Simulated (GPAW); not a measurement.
## Magnetic state of CuSiO3 from several starts

Does CuSiO3 prefer parallel or opposed moments, or none?

Calculated with GPAW 26.7.0; PBE with U = 6 eV on Cu d; plane waves with GPAW's PAW setups, scalar-relativistic.

## (1) Set-up

The structure is orthorhombic, space group Pmma (No. 51). Conventional cell: a = 8.958 Å, b = 2.860 Å, c = 4.918 Å, α = 90.00°, β = 90.00°, γ = 90.00°. Nearest to Si lie 4 O at 1.64 to 1.67 Å. Nearest to Cu lie 4 O at 1.93 Å. Nearest to O lie 1 Si at 1.64 Å and 2 Cu at 1.93 Å. O has 2 Si at 1.67 Å nearest. Farther neighbours and most contacts between anions are not listed.

The cell comes from a database of computed structures and need not be the stable phase.

## (2) Run 1 (ferro ++)

The parallel start comes first: it fits the smallest cell, keeps the most symmetry and shows whether parallel moments form. A Hubbard term is added for the open shell, at a value in common use.

File order1.py:

```python
import json
import numpy as np
from ase import Atoms
from ase.parallel import paropen, parprint
from gpaw import GPAW

atoms = Atoms(['Si', 'Si', 'Cu', 'Cu', 'O', 'O', 'O', 'O', 'O', 'O'],
    cell=[[8.958139, 0.0, 0.0],
         [0.0, 2.860253, 0.0],
         [0.0, 0.0, 4.918236]],
    scaled_positions=[[0.75, 0.5, 0.877859],
         [0.25, 0.5, 0.122141],
         [0.5, 0.0, 0.5],
         [0.0, 0.0, 0.5],
         [0.597254, 0.5, 0.695657],
         [0.402746, 0.5, 0.304343],
         [0.902746, 0.5, 0.695657],
         [0.097254, 0.5, 0.304343],
         [0.25, 0.0, 0.945232],
         [0.75, 0.0, 0.054768]],
    pbc=True,
    magmoms=[0.0, 0.0, 1.0, 1.0, 0.0, 0.0, 0.0, 0.0, 0.0, 0.0])
atoms.calc = GPAW(mode={'name': 'pw', 'ecut': 700},
    xc='PBE',
    kpts={'size': (4, 8, 6), 'gamma': True},
    occupations={'name': 'fermi-dirac', 'width': 0.05},
    convergence={'density': 1e-05, 'energy': 1e-05},
    maxiter=200,
    setups={'Cu': ':d,6.0'},
    symmetry={'tolerance': 1e-4},
    txt='order1.txt')
e = atoms.get_potential_energy(force_consistent=True)
res = {'free_energy': e, 'energy_sigma0': atoms.get_potential_energy(), 'fermi_energy': atoms.calc.get_fermi_level()}
res['moments'] = atoms.get_magnetic_moments().tolist()
res['total'] = atoms.get_magnetic_moment()
parprint('site moments (muB):', np.round(res['moments'], 3))
parprint(f"total moment: {res['total']:.3f} muB")
parprint(f'free energy: {e:.6f} eV')
atoms.calc.write('order1.gpw')
with paropen('results.json', 'w') as f:
    json.dump(res, f)
```

Started as:

```sh
$ OMP_NUM_THREADS=1 mpirun -n 4 gpaw python order1.py > order1.log
```

Numbers of over 12 decimals in the logs are rounded to 6 here.

The log of the run:

```text
site moments (muB): [0.013 0.013 0.786 0.786 0.069 0.069 0.069 0.069 0.009 0.009]
total moment: 2.000 muB
free energy: -67.823158 eV

--- order1.txt ---
Input parameters:
  mode=PW(ecut=700),
  convergence={'density': 1e-05, 'energy': 1e-05},
  kpts=MonkhorstPack(size=(4, 8, 6), gamma=True),
  maxiter=200,
  occupations=Occupations(name='fermi-dirac', width=0.05),
  setups={'Cu': ':d,6.0'},
  symmetry=Symmetry(tolerance=0.0001),
  xc=XC(name='PBE')

Diagonalizing LCAO Hamiltonian
Converting LCAO to pw mode
   .---------------------.
  /|                     |
 * |  O            Si    |
 | |           O      O  |
 | |                     |
 Cu|O      OCu           |
 | .---Si----------------.
 |/                     /
 *---------------O-----*

Atoms  # Å, Bohr magnetons
|   | symbol |        x |        y |        z |    initial magnetic moments |
|---|--------|----------|----------|----------|-----------------------------|
| 0 |     Si | 6.718604 | 1.430127 | 4.317518 | ( 0.0000,  0.0000,  0.0000) |
| 1 |     Si | 2.239535 | 1.430127 | 0.600718 | ( 0.0000,  0.0000,  0.0000) |
| 2 |     Cu | 4.479069 | 0.000000 | 2.459118 | ( 0.0000,  0.0000,  1.0000) |
| 3 |     Cu | 0.000000 | 0.000000 | 2.459118 | ( 0.0000,  0.0000,  1.0000) |
| 4 |      O | 5.350284 | 1.430127 | 3.421405 | ( 0.0000,  0.0000,  0.0000) |
| 5 |      O | 3.607855 | 1.430127 | 1.496831 | ( 0.0000,  0.0000,  0.0000) |
| 6 |      O | 8.086924 | 1.430127 | 3.421405 | ( 0.0000,  0.0000,  0.0000) |
| 7 |      O | 0.871215 | 1.430127 | 1.496831 | ( 0.0000,  0.0000,  0.0000) |
| 8 |      O | 2.239535 | 0.000000 | 4.648874 | ( 0.0000,  0.0000,  0.0000) |
| 9 |      O | 6.718604 | 0.000000 | 0.269362 | ( 0.0000,  0.0000,  0.0000) |

Unit cell  # Å
| periodic |        x |        y |        z |  lengths |    angles |
|----------|----------|----------|----------|----------|-----------|
|      yes | 8.958139 | 0.000000 | 0.000000 | 8.958139 | 90.000000 |
|      yes | 0.000000 | 2.860253 | 0.000000 | 2.860253 | 90.000000 |
|      yes | 0.000000 | 0.000000 | 4.918236 | 4.918236 | 90.000000 |

Number of symmetries: 4

BZ-sampling:
  Number of BZ points: 192
  Number of IBZ points: 70

  Monkhorst-Pack size: [4, 8, 6]
  Monkhorst-Pack shift: [0.125, 0.0625, 0.083333]

K-points  # in reciprocal-cell coordinates
|     |                                coordinates |     weight |
|-----|--------------------------------------------|------------|
|   0 | (  0.00000000,   0.00000000,   0.00000000) | 0.00520833 |
|   1 | (  0.00000000,   0.00000000,   0.16666667) | 0.01041667 |
|   2 | (  0.00000000,   0.00000000,   0.33333333) | 0.01041667 |
|   3 | (  0.00000000,   0.00000000,   0.50000000) | 0.00520833 |
|   4 | (  0.00000000,   0.12500000,   0.00000000) | 0.01041667 |
|   5 | (  0.00000000,   0.12500000,   0.16666667) | 0.02083333 |
|   6 | (  0.00000000,   0.12500000,   0.33333333) | 0.02083333 |
|   7 | (  0.00000000,   0.12500000,   0.50000000) | 0.01041667 |
|   8 | (  0.00000000,   0.25000000,   0.00000000) | 0.01041667 |
|   9 | (  0.00000000,   0.25000000,   0.16666667) | 0.02083333 |
| ... |                                            |            |
|  69 | (  0.50000000,   0.50000000,   0.50000000) | 0.00520833 |

Plane wave coefficients: 5338
Cutoff: 700.0 eV

Spin-components: 2 (collinear spins)
Bands:           45
Projectors:      52
Spin-degeneracy: 1
Datatype:        complex128

Parallelization:
  kpt:    4
  domain: 1
  band:   1

Density:
  Valence electrons: 66.0
  Components: 2
  Grid points: [56 18 32]
  Charge: 0.0  # |e|

Potential:
  Grid points: [56 18 32]

species:
  Si:
    name:    Silicon
    Z:       14.0
    valence: 4
    core:    10
    charge:  0.0  # [|e|]
    compensation charges:
      type: gauss
      rc: 0.33  # [Å]
      lmax: 2
    cutoffs:
      filter: 1.86  # [Å]
      core: 2.06  # [Å]
    projectors
    | kind |    occ | energy [eV] | rcut [Å] |
    |------|--------|-------------|----------|
    |   3s |  2.000 |     -10.812 |    1.058 |
    |   3p |  2.000 |      -4.081 |    1.058 |
    |    s |        |      16.399 |    1.058 |
    |    p |        |      23.130 |    1.058 |
    |    d |        |       0.000 |    1.058 |

    Using partial waves for Si as LCAO basis

  Cu:
    name:    Copper
    Z:       29.0
    valence: 11
    core:    18
    charge:  0.0  # [|e|]
    Hubbard: {U: 6.0,  # eV
              l: 2,
              scale: True}
    compensation charges:
      type: gauss
      rc: 0.33  # [Å]
      lmax: 2
    cutoffs:
      filter: 2.06  # [Å]
      core: 2.43  # [Å]
    projectors
    | kind |    occ | energy [eV] | rcut [Å] |
    |------|--------|-------------|----------|
    |   4s |  1.000 |      -4.609 |    1.164 |
    |   4p |  0.000 |      -0.698 |    1.164 |
    |   3d | 10.000 |      -5.039 |    1.058 |
    |    s |        |      22.603 |    1.164 |
    |    p |        |      26.513 |    1.164 |
    |    d |        |      22.172 |    1.058 |

    Using partial waves for Cu as LCAO basis

  O:
    name:    Oxygen
    Z:       8.0
    valence: 6
    core:    2
    charge:  0.0  # [|e|]
    compensation charges:
      type: gauss
      rc: 0.21  # [Å]
      lmax: 2
    cutoffs:
      filter: 1.17  # [Å]
      core: 0.83  # [Å]
    projectors
    | kind |    occ | energy [eV] | rcut [Å] |
    |------|--------|-------------|----------|
    |   2s |  2.000 |     -23.961 |    0.688 |
    |   2p |  4.000 |      -9.029 |    0.598 |
    |    s |        |       3.251 |    0.688 |
    |    p |        |      18.182 |    0.598 |
    |    d |        |       0.000 |    0.619 |

    Using partial waves for O as LCAO basis

Reference energy: -118060.705990  # eV

eigensolver:
  PPCG
  Converge bands: occupied
  niter=2

density mixing:
  MSR1-Mixer
  Pratt-step length: 0.05
  Maximum mixing coefficient: 0.75
  Old densities: 10
  SVD Regularization: 0.005
  Good broyden scale: 1.0
  Trust region scale: 1.0
  Backstep threshold: 4.0
  History deletion threshold: 6.0
  Fourier metric: weight=20.0, sigma=0.015

occupation numbers:
  Fermi-Dirac:
    width: 0.0500  # eV

poisson solver:
  ecut: 5600.0  # eV

xc functional:
  name: PBE with 2 nearest neighbor stencil

convergence criteria:
- Maximum integral of absolute [dens]ity change: 1e-05 electrons / valence electron
- Maximum [total energy] change in last 3 cyles: 1e-05 eV / valence electron
- Maximum integral of absolute [eigenst]ate change: 4e-08 eV^2 / valence electron
maximum number of iterations: 200

SCF iterations
|iter     |      energy | eigst |  dens |  magmom |
|---------|-------------|-------|-------|---------|
|iter:   1|       0s |  -73.885337 | +0.42 |       |  +1.9734|
|iter:   2|      15s |  -71.442104 | -1.40 | -0.73 |  +1.9068|
|iter:   3|      30s |  -66.921686 | -0.34 | -0.77 |  +2.0043|
|iter:   4|      45s |  -67.445417 | -1.83 | -1.22 |  +2.0453|
|iter:   5|      60s |  -67.810192 | -2.08 | -1.45 |  +2.0547|
|iter:   6|      75s |  -67.820745 | -2.94 | -2.12 |  +2.0380|
|iter:   7|      90s |  -67.822861 | -4.22 | -2.49 |  +2.0107|
|iter:   8|     104s |  -67.823090 | -4.98 | -2.89 |  +2.0020|
|iter:   9|     119s |  -67.823137c| -5.17 | -3.31 |  +1.9995|
|iter:  10|     134s |  -67.823145c| -6.45 | -3.76 |  +1.9997|
|iter:  11|     149s |  -67.823151c| -7.04 | -4.10 |  +2.0000|
|iter:  12|     164s |  -67.823153c| -7.49c| -4.43 |  +2.0000|
|iter:  13|     179s |  -67.823155c| -7.79c| -4.65 |  +2.0000|
|iter:  14|     194s |  -67.823158c| -7.63c| -4.76 |  +2.0000|
|iter:  15|     209s |  -67.823158c| -8.07c| -4.95 |  +2.0000|
|iter:  16|     216s |  -67.823158c| -7.96c| -5.21c|  +2.0000|

Converged in 16 steps
Energy contributions relative to reference atoms: (reference = -118060.705990)

Energy contributions:
  Kinetic:          78.621536
  Coulomb:         -77.181889
  Zero:              1.207057
  External:          0.000000
  Xc:              -70.469862
  Entropy:          -0.000000
  Spinorbit:         0.000000
  ----------------------------
  Free energy:     -67.823158
  Extrapolated:    -67.823158

dipole moment: (-19.320320, -28.350480, -0.000005)  # |e|*Ang

Total magnetic moment: (0.000000, 0.000000, 2.000004)

Local magnetic moments
|        x |        y |        z |
|----------|----------|----------|
| 0.000000 | 0.000000 | 0.012687 |  # Si   0
| 0.000000 | 0.000000 | 0.012687 |  # Si   1
| 0.000000 | 0.000000 | 0.786216 |  # Cu   2
| 0.000000 | 0.000000 | 0.786217 |  # Cu   3
| 0.000000 | 0.000000 | 0.068676 |  # O    4
| 0.000000 | 0.000000 | 0.068676 |  # O    5
| 0.000000 | 0.000000 | 0.068676 |  # O    6
| 0.000000 | 0.000000 | 0.068676 |  # O    7
| 0.000000 | 0.000000 | 0.008579 |  # O    8
| 0.000000 | 0.000000 | 0.008579 |  # O    9

Fermi level: 3.862
Eigenvalues  # (at kpt = [0.000, 0.000, 0.000])
| band index |      eig [eV] | occ [0-1] |      eig [eV] | occ [0-1] |
|------------|---------------|-----------|---------------|-----------|
|          0 |       -17.088 |     1.000 |       -17.032 |     1.000 |
|        ... |               |           |               |           |
|         25 |         0.539 |     1.000 |         0.628 |     1.000 |
|         26 |         0.572 |     1.000 |         0.757 |     1.000 |
|         27 |         0.680 |     1.000 |         0.807 |     1.000 |
|         28 |         0.983 |     1.000 |         1.160 |     1.000 |
|         29 |         1.084 |     1.000 |         1.200 |     1.000 |
|         30 |         1.118 |     1.000 |         1.350 |     1.000 |
|         31 |         2.053 |     1.000 |         2.197 |     1.000 |
|         32 |         2.562 |     1.000 |         6.111 |     0.000 |
|         33 |         2.800 |     1.000 |         6.306 |     0.000 |
|         34 |         6.371 |     0.000 |         6.434 |     0.000 |
|         35 |         8.068 |     0.000 |         8.082 |     0.000 |
|         36 |         9.437 |     0.000 |         9.528 |     0.000 |
|         37 |         9.720 |     0.000 |         9.765 |     0.000 |
|         38 |         9.813 |     0.000 |         9.865 |     0.000 |
|         39 |        11.144 |     0.000 |        11.140 |     0.000 |
|         40 |        11.378 |     0.000 |        11.392 |     0.000 |
|        ... |               |           |               |           |
|         44 |        15.644 |     0.000 |        15.722 |     0.000 |

Gap: 2.876 eV
Transition (v -> c):
  (s=0, k=0, n=33, [0.00, 0.00, 0.00]) -> (s=1, k=11, n=32, [0.00, 0.25, 0.50])
Direct/indirect transitions are different
Direct gap: 3.278 eV
Transition at: (s=0->1, k=7, n=33, [0.00, 0.12, 0.50])
```

Elapsed: 4 min, on 4 MPI ranks of Arm Neoverse V1, shared host; peak memory 1.6 GiB.

Spin moment in the augmentation sphere by atom:

| atom | spin moment in the augmentation sphere (μB) |
| --- | --- |
| Si1 | 0.013 |
| Si2 | 0.013 |
| Cu3 | 0.786 |
| Cu4 | 0.786 |
| O5 | 0.069 |
| O6 | 0.069 |
| O7 | 0.069 |
| O8 | 0.069 |
| O9 | 0.009 |
| O10 | 0.009 |

Numbers from this step:

```yaml
magnetization: 2.000 μB
final_state: ferromagnetic
```

After 16 cycles the largest moment stands at 0.786 μB.

(Part 1 of 2 ends here.)

[Logs and program files are shortened in this print: banners, set-up blocks, solver, clock and traceback lines can be left out without a mark of their own.]

[Logs are printed without paths, hosts, clocks, repeated set-up lines and the standing remarks that a program may print on its own settings, such as how far it seeks lower states.]

[Hosts, paths, dates, database ids (printed as entryN), source tags and the programs' standing remarks are cut or masked in the printed files.]

[Where a cell is said to come from a database of computed structures, the database is the Materials Project.]
